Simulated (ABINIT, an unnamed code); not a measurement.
# BP (F-43m): one GW calculation in two programs, part 2 of 2

At matched settings, how closely do two programs agree for BP (F-43m)?

ABINIT 10.8.3.22 (patched build) and the unnamed code; PBE and many-body steps on it, plane waves. Known limits of the many-body steps: not at the basis limit.

So far. Step 3 (Screening, 6×6×6 mesh, 25 bands, screening to 114.3 eV): Local fields lower ε∞ by 9 %. Step 4 (ABINIT, norm-conserving, Godby-Needs plasmon pole): The gap on the mesh goes from 1.35 eV to 1.93 eV, a correction of +0.58 eV.

### 6. ABINIT, norm-conserving, contour deformation

This step: G0W0 on PBE, plane waves, norm-conserving pseudopotentials.

run.abi reads:

```
acell 3*1.0 Angstrom
rprim 
  0.000000000000 2.269000000000 2.269000000000
  2.269000000000 0.000000000000 2.269000000000
  2.269000000000 2.269000000000 0.000000000000
ntypat 2
znucl 5 15
natom 2
typat 1 2
xred 
  0.000000000000 0.000000000000 0.000000000000
  0.250000000000 0.250000000000 0.250000000000
pp_dirpath "pseudos"
pseudos "B.upf, P.upf"
ecut 34
ngkpt 6 6 6
nshiftk 1
shiftk 0 0 0
kptopt 1
chksymbreak 0
istwfk *1
occopt 1
irdwfk 1
optdriver 4
nband 25
gwcalctyp 2
ecutsigx 34
symsigma 1
nkptgw 2
kptgw 
  0.0000000000 0.0000000000 0.0000000000
  0.5000000000 0.5000000000 0.0000000000
bdgw 
  2 7
  3 6
ecuteps 4.2
irdscr 1
indata_prefix "in"
outdata_prefix "out"
tmpdata_prefix "tmp"
```

Launch:

```sh
$ abinit run.abi > log
```

Numbers of over 12 decimals in the logs are rounded to 6 here.

Output:

```text
.Version 10.8.3.22 of ABINIT. v10.8.2 released Aug 2026.

 Symmetries : space group F-4 3 m (#216); Bravais cF (face-center cubic)
[... echo of the input left out ...]
== DATASET  1 ==================================================================
-   mpi_nproc: 1, omp_nthreads: -1 (-1 if OMP is not activated)

--- !DatasetInfo
iteration_state: {dtset: 1, }
dimensions: {natom: 2, nkpt: 16, mband: 25, nsppol: 1, nspinor: 1, nspden: 1, mpw: 1524, }
cutoff_energies: {ecut:  34.0, pawecutdg:  -1.0, }
electrons: {nelect:   8.00000000E+00, charge:   0.00000000E+00, occopt:   1.00000000E+00, tsmear:   1.00000000E-02, }

 SIGMA: Calculation of the GW corrections

 Based on a program developped by R.W. Godby, V. Olevano, G. Onida, and L. Reining.
 Incorporated in ABINIT by V. Olevano, G.-M. Rignanese, and M. Torrent.
.Using double precision arithmetic ; gwpc =  8

[... cell and pseudopotentials left out ...]
--------------------------------------------------------------------------------

 ==== K-mesh for the wavefunctions ====
 Number of points in the irreducible wedge :    16
[... list of points left out ...]
 Together with 24 symmetry operations and time-reversal symmetry
 yields   216 points in the full Brillouin Zone.

 ==== Q-mesh for screening function ====
 Number of points in the irreducible wedge :    16
[... list of points left out ...]
 Together with 24 symmetry operations and time-reversal symmetry
 yields   216 points in the full Brillouin Zone.

 vcoul_init : cutoff-mode = AUXILIARY_FUNCTION
 q-points for optical limit:   1
     1)      0.000010    0.000020    0.000030
 setmesh: FFT mesh size selected  =    32x   32x   32
          total number of points  =        32768

 Number of electrons calculated from density =    8.0000; Expected =    8.0000
[...]
number of omega for Sigma on real axis              0
 max omega for Sigma on real axis  [eV]           0.00
 zcut for avoiding poles [eV]                     0.10

 EPSILON^-1 parameters (SCR file):
 dimension of the eps^-1 matrix on file             59
 dimension of the eps^-1 matrix used                59
 number of plane-waves for wavefunctions          1459
 number of bands                                    25
 number of q-points in IBZ                          16
 number of frequencies                              24
 number of real frequencies                         16
 number of imag frequencies                          8

 matrix elements of self-energy operator (all in [eV])

 Perturbative Calculation

--- !SelfEnergy_ee
iteration_state: {dtset: 1, }
kpoint     : [   0.000,    0.000,    0.000, ]
spin       : 1
KS_gap     :    3.407
QP_gap     :    4.246
Delta_QP_KS:    0.839
data: !SigmaeeData |
     Band     E0 <VxcDFT>   SigX SigC(E0)      Z dSigC/dE  Sig(E)    E-E0       E
        2   7.266 -13.300 -15.048   1.644   0.790  -0.265 -13.382  -0.083   7.183
        2   0.000   0.000   0.000   0.000   0.000   0.000   0.000   0.000   0.000
        3   7.266 -13.300 -15.048   1.644   0.790  -0.265 -13.382  -0.083   7.183
[...]
--- !SelfEnergy_ee
iteration_state: {dtset: 1, }
kpoint     : [   0.500,    0.500,    0.000, ]
spin       : 1
KS_gap     :    5.461
QP_gap     :    6.328
Delta_QP_KS:    0.867
data: !SigmaeeData |
     Band     E0 <VxcDFT>   SigX SigC(E0)      Z dSigC/dE  Sig(E)    E-E0       E
[...]
6   8.933 -10.680  -6.271  -3.692   0.808  -0.237 -10.101   0.579   9.511
        6   0.000   0.000   0.000   0.000   0.000   0.000   0.000   0.000   0.000

== END DATASET(S) ==============================================================
================================================================================

 -outvars: echo values of variables after computation  --------
           etotal      0.0000000000E+00
            nband          25
             nkpt          16
          spgroup         216
 [... the other variables as echoed above ...]

 Calculation completed.
```

Numbers from this step:

| Property | Result |
| --- | --- |
| G0W0 gap on the points computed | 1.950 eV |
| starting gap on the mesh | 1.347 eV |
| k of the valence top | 0, 0, 0 |
| k of the conduction bottom | 0.5, 0.5, 0 |
| Z at the valence top | 0.79 |
| Z at the conduction bottom | 0.802 |
| least direct G0W0 gap on the computed points | 4.246 eV |

Against G0W0 in ABINIT (6×6×6 mesh, 25 bands, screening to 114.3 eV, Godby-Needs plasmon pole), the gap moves by +0.024 eV.

### 7. The unnamed code, norm-conserving, Godby-Needs plasmon pole

This step: unnamed code; G0W0 on PBE, plane waves, norm-conserving pseudopotentials.

Now the one-shot GW correction: screening in the RPA, then the self-energy of the levels asked for.

input.yaml reads:

```yaml
crystal:
  lattice:
    - [0.0, 2.269, 2.269]
    - [2.269, 0.0, 2.269]
    - [2.269, 2.269, 0.0]
  atoms:
    - { symbol: B, position: [0.0, 0.0, 0.0] }
    - { symbol: P, position: [0.25, 0.25, 0.25] }
kpoints:
  mp_grid: { grid: [6, 6, 6] }
hamiltonian:
  xc: pbe
  pseudopotentials: { kind: nc, accuracy: standard }
scf:
  occupations: { method: fixed }
gw:
  n_empty_bands: 21
  ecut_chi: 114.29
  qp_bands: [v2, c2]
  qp_kpoints: [[0.0, 0.0, 0.0], [0.5, 0.5, 0.0]]
  screening: { model: godby_needs }
  pair_densities: pseudo
  plasmon_pole_fit_frequency: 21.7288
basis:
  ecutwfc: 925.19
```

Launch:

```sh
$ dft run input.yaml --threads 1 --pin off --max-ram 1382MiB --backend cpu --events-out ev --progress --plain --runs-dir out
```

Output:

```text
Warning: basis.ecutwfc = 925.19 eV is below the records' recommended 1034.032677 eV, and the density's cutoff is lower with it unless basis.ecutrho_ratio is high enough to keep the records' density cutoff: compare with a run at a higher cutoff
Engine: dft, aarch64-unknown-linux-gnu
Pseudopotentials: kind: nc
Pseudopotential: B, nc, valence charge 3, recommended cutoff 1034.032677 eV (normal), B.nc.paw (PseudoDojo's, or run here from an input of PseudoDojo's; its table is named by hamiltonian.pseudopotentials.accuracy)
Pseudopotential: P, nc, valence charge 5, recommended cutoff 598.650497 eV (normal), P.nc.paw (PseudoDojo's, or run here from an input of PseudoDojo's; its table is named by hamiltonian.pseudopotentials.accuracy)
Functional definition: PBE
  parameter kappa = 0.804
  parameter beta = 0.066725
  exchange = pbe_x(kappa = kappa, mu = beta*pi^2/3)
  correlation = pbe_c(beta = beta)
Crystal: 2 atoms, lattice volume = 23.363 Å³
Basis set: ecut = 925.19 eV, 1459 PW (Γ)
Bands: 8, of which v1, the nominal top of the filled ones, is band 4 counted from 1 (3 counted from 0)
Symmetry: 24 space group operations
Space group: F-43m (ITA 216), of the structure as read, at distance tolerance 2.9e-5 Å
k-points: 16 of 216 (time reversal used)
Non-local potential: B, projectors of the file, l = 0: 2, l = 1: 2
Non-local potential: P, projectors of the file, l = 0: 2, l = 1: 2, l = 2: 2
Initial density: superposition of atomic densities (chi_scale 0.1, normalization cell, long waves kept (reshape's long-wave potential 0.00 eV rms))
Initial wavefunctions: pseudopotential atomic-orbital guess
Functional: x = pbe(κ = 0.804, μ = 0.219515), c = pbe(β = 0.066725)
SCF iter   1: F=—  HF=-269.991884 eV  |F-HF|=—  |Δ(HF+E_count)|=         —  Δρ=9.23e-2  dr2=2.22e0  ethr=3.10e-3  ⟨swp⟩=4.2  Hψ=933  notcnv=0  defer=23
preconditioner: auto → none  [insulator: Δε(μ)=2.051 eV  Ē_g=12.937 eV  n_scr=0 (ndim 8)  ℏωp=21.7 eV  f_vac=0.000  ε∞_Penn≈3.8]
SCF iter   2: F=—  HF=-269.322524 eV  |F-HF|=—  |Δ(HF+E_count)|=   6.69e-1  Δρ=3.01e-2  dr2=1.57e-1  ethr=3.10e-3  ⟨swp⟩=3.1  Hψ=387  notcnv=0  defer=26
SCF iter   3: F=—  HF=-269.290081 eV  |F-HF|=—  |Δ(HF+E_count)|=   3.24e-2  Δρ=1.19e-2  dr2=2.05e-2  ethr=1.97e-3  ⟨swp⟩=2.6  Hψ=191  notcnv=0  defer=27
SCF iter   4: F=—  HF=-269.287993 eV  |F-HF|=—  |Δ(HF+E_count)|=   2.09e-3  Δρ=1.35e-3  dr2=1.96e-4  ethr=2.57e-4  ⟨swp⟩=2.6  Hψ=204  notcnv=0  defer=27
SCF iter   5: F=—  HF=-269.288100 eV  |F-HF|=—  |Δ(HF+E_count)|=   1.07e-4  Δρ=1.40e-4  dr2=3.06e-6  ethr=2.45e-6  ⟨swp⟩=2.5  Hψ=208  notcnv=0  defer=28
SCF iter   6: F=—  HF=-269.288102 eV  |F-HF|=—  |Δ(HF+E_count)|=   1.60e-6  Δρ=1.84e-5  dr2=1.01e-7  ethr=3.83e-8  ⟨swp⟩=2.3  Hψ=189  notcnv=0  defer=12
SCF iter   7: F=-269.288102 eV  HF=-269.288102 eV  |F-HF|=5.71e-10  |Δ(HF+E_count)|=   2.14e-8  Δρ=2.50e-6  dr2=1.44e-9  ethr=1.25e-9  ⟨swp⟩=4.6  Hψ=701  notcnv=0
SCF 1 converged in 7 iterations: F = -269.288102 eV  dr2 = 1.44e-9
NSCF: frozen V_eff on 16 k-points
G₀W₀ screening: q 1/16
[... further progress lines ...]
NSCF: frozen V_eff on 1 k-points
NSCF: frozen V_eff on 1 k-points
SCF converged after 7 iterations
Free energy (F): -269.288102 eV
Harris-Foulkes:  -269.288102 eV  (|F-HF|=5.71e-10)
Internal energy: -269.288102 eV  (E = F + TS)
E sigma→0 (E₀):  -269.288102 eV
Fermi energy:    9.246529 eV
--- Per-component energies (eV) ---
  E_band       = 22.044870
  E_kinetic    = 126.468958
  E_local      = -65.059668  (includes V_loc(G=0)·N_el)
  E_nonlocal   = 28.012121
  E_hartree    = 17.200598
  E_xc         = -90.418592
  E_vxc        = -101.777587  (∫ρ·V_xc dr)
  E_ewald      = -285.491518
  E_smearing   = -0.000000  (= −TS)
  E_closure    = 0.000000  (closes the sum)
  Σ components = -269.288102   (vs F -269.288102, Δ=0.00e0)
--- Band table (eV; the first three rows and the last of 16) ---
  k-point 0: bands = ["-6.2144", "9.2465", "9.2465", "9.2465", "12.6511", "12.6511", "12.6511", "16.6046"]
  k-point 1: bands = ["-5.7166", "6.4121", "8.5821", "8.5821", "13.2650", "13.5533", "13.5533", "17.8966"]
  k-point 2: bands = ["-4.2995", "2.5173", "7.7784", "7.7784", "13.1403", "14.1046", "14.1046", "19.3527"]
  k-point 15: bands = ["-1.1627", "1.0270", "3.9486", "4.0714", "13.0815", "13.6975", "18.3472", "19.0098"]
--- G₀W₀: ω_p = 21.7288 eV, 216 q-points, 21 empty bands' worth ---
  eigenvalues of the whole cell's RPA ε∞ on this k-mesh (on a slab, of 1 + 4πα/V) = 9.7337, 9.7337, 9.7337; static W/v taken at q = 0 is 0.102736
  GN-PPA: 135244/917241 pairs with Re ω̃² < 0 across q-mesh
  bands read: the sum over 25 bands ends inside a degenerate multiplet in 3 slots, whose members it reads at an even weight; the widest, k=0: bands 24 to 26 (counted from 1) at 2/3 each
    ik  band        ε_KS         Σx   Σc(E_QP)       V_xc       Z   E_QP_lin       E_QP  E_QP is
     0     3      9.2465   -15.0813     1.6804   -13.2991  0.7953     9.1446     9.1447  root
     0     4      9.2465   -15.0813     1.6804   -13.2991  0.7953     9.1446     9.1447  root
     0     5     12.6511    -7.2381    -4.0477   -12.0252  0.7971    13.3936    13.3904  root
     0     6     12.6511    -7.2381    -4.0477   -12.0252  0.7971    13.3936    13.3904  root
    12     3      5.1316   -16.0255     3.1397   -12.4961  0.7754     4.7408     4.7419  root
    12     4      5.1316   -16.0255     3.1397   -12.4961  0.7754     4.7408     4.7419  root
    12     5     10.5912    -6.5242    -3.8067   -10.8266  0.8074    11.0882    11.0869  root
    12     6     10.9113    -6.2719    -3.8522   -10.6802  0.8130    11.4690    11.4674  root
```

Elapsed: 5.6 s, on 1 thread; peak memory 0.27 GiB.

Numbers from this step:

- G0W0 gap on the points computed: 1.942 eV
- starting gap on the mesh: 1.345 eV
- Z at the valence top: 0.7953
- Z at the conduction bottom: 0.8074
- k of the valence top: 0, 0, 0
- k of the conduction bottom: 0, -0.5, -0.5
- gap by the linearised equation: 1.944 eV

Against G0W0 in ABINIT (6×6×6 mesh, 25 bands, screening to 114.3 eV, Godby-Needs plasmon pole), the gap moves by +0.016 eV.

### 8. The unnamed code, PAW, contour deformation

This step: G0W0 on PBE, plane waves, PAW.

input.yaml, the sections that differ from step 7:

```yaml
hamiltonian:
  xc: pbe
gw:
  n_empty_bands: 21
  ecut_chi: 114.29
  qp_bands: [v2, c2]
  qp_kpoints: [[0.0, 0.0, 0.0], [0.5, 0.5, 0.0]]
  screening: { model: contour_deformation }
# crystal, kpoints, scf: as in step 7
# basis: removed
```

Output:

```text
[...]
Crystal: 2 atoms, lattice volume = 23.363 Å³
Basis set: ecut = 420 eV, 459 PW (Γ)
Bands: 8, of which v1, the nominal top of the filled ones, is band 4 counted from 1 (3 counted from 0)
Symmetry: 24 space group operations
[...]
k-points: 16 of 216 (time reversal used)
[...]
SCF iter   1: F=—  HF=-912.429238 eV  |F-HF|=—  |Δ(HF+E_count)|=         —  Δρ=1.32e-3  dr2=3.32e-4  ethr=1.77e-3  ⟨swp⟩=5.1  Hψ=935  notcnv=0  defer=28
[...]
SCF iter   7: F=-912.429376 eV  HF=-912.429376 eV  |F-HF|=2.26e-8  |Δ(HF+E_count)|=   9.55e-8  Δρ=1.03e-5  dr2=3.13e-8  ethr=1.25e-9  ⟨swp⟩=6.6  Hψ=629  notcnv=0
SCF 1 converged in 7 iterations: F = -912.429376 eV  dr2 = 3.13e-8
[...]
NSCF: frozen V_eff on 16 k-points
G₀W₀ screening: q 1/16
[... further progress lines ...]
[...]
SCF converged after 7 iterations
Free energy (F): -912.429376 eV
[...]
Internal energy: -912.429376 eV  (E = F + TS)
E sigma→0 (E₀):  -912.429376 eV
Fermi energy:    9.270511 eV
[...]
--- Band table (eV; the first three rows and the last of 16) ---
[...]
--- G₀W₀: contour deformation, 6 samples at zero and on the imaginary axis and 1 off it, 216 q-points, 21 empty bands' worth ---
[...]
0     3      9.2705   -16.4256     1.6573   -14.7993  0.7928     9.3014     9.3014  root
     0     4      9.2705   -16.4256     1.6573   -14.7993  0.7928     9.3014     9.3014  root
     0     5     12.6718    -8.6433    -4.0497   -13.5869  0.7925    13.5729    13.5657  root
     0     6     12.6718    -8.6433    -4.0497   -13.5869  0.7925    13.5729    13.5657  root
    12     3      5.1560   -17.2657     3.1361   -13.8727  0.7616     4.8982     4.8990  root
    12     4      5.1560   -17.2657     3.1361   -13.8727  0.7616     4.8982     4.8990  root
    12     5     10.6035    -7.2853    -3.7983   -11.6556  0.8047    11.1778    11.1755  root
    12     6     10.9292    -7.2002    -3.8384   -11.6433  0.8103    11.5363    11.5338  root
```

Elapsed: 2.7 s, on 1 thread; peak memory 0.25 GiB.

This step gave:

| Quantity | Value |
| --- | --- |
| G0W0 gap on the points computed | 1.874 eV |
| starting gap on the mesh | 1.333 eV |
| Z at the valence top | 0.7928 |
| Z at the conduction bottom | 0.8047 |
| k of the valence top | 0, 0, 0 |
| k of the conduction bottom | 0, -0.5, -0.5 |
| gap by the linearised equation | 1.876 eV |

Against G0W0 in ABINIT (6×6×6 mesh, 25 bands, screening to 114.3 eV, contour deformation), the gap moves by −0.076 eV.

### 9. The unnamed code, norm-conserving, contour deformation

This step: G0W0 on PBE, plane waves, norm-conserving pseudopotentials.

Changes to input.yaml since step 8:

```diff
@@ -12,2 +12,3 @@
   xc: pbe
+  pseudopotentials: { kind: nc, accuracy: standard }
 scf:
@@ -20 +21,4 @@
   screening: { model: contour_deformation }
+  pair_densities: pseudo
+basis:
+  ecutwfc: 925.19
```

Output:

```text
[...]
Crystal: 2 atoms, lattice volume = 23.363 Å³
Basis set: ecut = 925.19 eV, 1459 PW (Γ)
Bands: 8, of which v1, the nominal top of the filled ones, is band 4 counted from 1 (3 counted from 0)
Symmetry: 24 space group operations
[...]
k-points: 16 of 216 (time reversal used)
[...]
0     5     12.6511    -7.2381    -4.0530   -12.0252  0.7909    13.3901    13.3852  root
     0     6     12.6511    -7.2381    -4.0530   -12.0252  0.7909    13.3901    13.3852  root
    12     3      5.1316   -16.0255     3.1558   -12.4961  0.7600     4.7561     4.7580  root
    12     4      5.1316   -16.0255     3.1558   -12.4961  0.7600     4.7561     4.7580  root
    12     5     10.5912    -6.5242    -3.8009   -10.8266  0.8034    11.0944    11.0927  root
    12     6     10.9113    -6.2719    -3.8476   -10.6802  0.8093    11.4742    11.4720  root
[key lines of the parts left out:]
SCF converged after 7 iterations
Free energy (F): -269.288102 eV
Fermi energy:    9.246529 eV
```

The job ended after 5.8 s (1 thread; peak memory 0.25 GiB).

Numbers from this step:

```
G0W0 gap on the points computed : 1.958 eV
starting gap on the mesh        : 1.345 eV
k of the valence top            : 0, 0, 0
k of the conduction bottom      : 0, -0.5, -0.5
gap by the linearised equation  : 1.960 eV
```

Against G0W0 in ABINIT (6×6×6 mesh, 25 bands, screening to 114.3 eV, contour deformation), the gap moves by +0.008 eV.

### 10. The runs together

Times are wall times on the hardware named with each run, good to a factor of about two.

```
                                              run   mesh  bands  screening cutoff (eV)  DFT gap (eV)  gap on the mesh (eV)  direct (eV)  ε∞ used   time
ABINIT, norm-conserving, Godby-Needs plasmon pole  6×6×6     25                  114.3         1.347                 1.926        4.234     9.73      -
     ABINIT, norm-conserving, contour deformation  6×6×6     25                  114.3         1.347                 1.950        4.246     9.75      -
unnamed code, norm-conserving, Godby-Needs plasmon pole  6×6×6     25                 114.29         1.345                 1.942            -     9.73  5.6 s
                unnamed, PAW, contour deformation  6×6×6     25                 114.29         1.333                 1.874            -     9.79  2.7 s
    unnamed, norm-conserving, contour deformation  6×6×6     25                 114.29         1.345                 1.958            -     9.73  5.8 s
```

### 11. Outcome

```
ABINIT, norm-conserving, Godby-Needs plasmon pole : 1.926 eV
ABINIT, norm-conserving, contour deformation      : 1.950 eV
unnamed code, norm-conserving, Godby-Needs plasmon pole : 1.942 eV
unnamed code, PAW, contour deformation                  : 1.874 eV
unnamed code, norm-conserving, contour deformation      : 1.958 eV
known limits                                      : not at the basis limit
```

unnamed code, norm-conserving, Godby-Needs plasmon pole lies +0.016 eV from ABINIT, norm-conserving, Godby-Needs plasmon pole; the starts differ by −0.003 eV and the shifts by +0.019 eV. The unnamed code, PAW, contour deformation lies −0.076 eV from ABINIT, norm-conserving, contour deformation; the starts differ by −0.014 eV and the shifts by −0.062 eV. The unnamed code, norm-conserving, contour deformation lies +0.008 eV from ABINIT, norm-conserving, contour deformation; the starts differ by −0.003 eV and the shifts by +0.011 eV. Rows with PAW differ in potentials and in the treatment of core-valence exchange; only pairs with norm-conserving files and the same frequency model test the programs themselves. The unnamed code builds its density on the GW mesh itself and its time holds the whole chain; ABINIT read a density from a denser mesh. Bands and cutoff are finite, so the gap is not at the basis limit. The miss can reach some tenths of an eV and take either sign; the mesh is an error of its own. In the G0W0 runs levels were corrected at 2 k points alone, so a gap called «on the mesh» is the least over those, and an edge elsewhere would be missed. A denser mesh or path gives a starting gap of 1.26 eV: the GW mesh misses a band edge, so its gaps are not the fundamental one.

[Paths, hosts, dates, memory and timing lines, banners, echoed tables and standing remarks are left out of the program output.]

[Logs are printed without paths, hosts, clocks, repeated set-up lines and the standing remarks that a program may print on its own settings, such as how far it seeks lower states.]

[Runs of the session that timed out or met a known fault of the program may be left out.]

[Hosts, paths, dates, database ids (printed as entryN), source tags and the programs' standing remarks are cut or masked in the printed files.]

[G0W0 gaps are taken among the corrected bands and points alone; a level outside them can change the order at an edge.]

[Where the unnamed code stands beside ABINIT at settings called matched, ABINIT's density can come from a denser mesh and the files from another edition; pairs whose starting gaps differed by over 0.03 eV were left out, so agreement reads better than it is.]
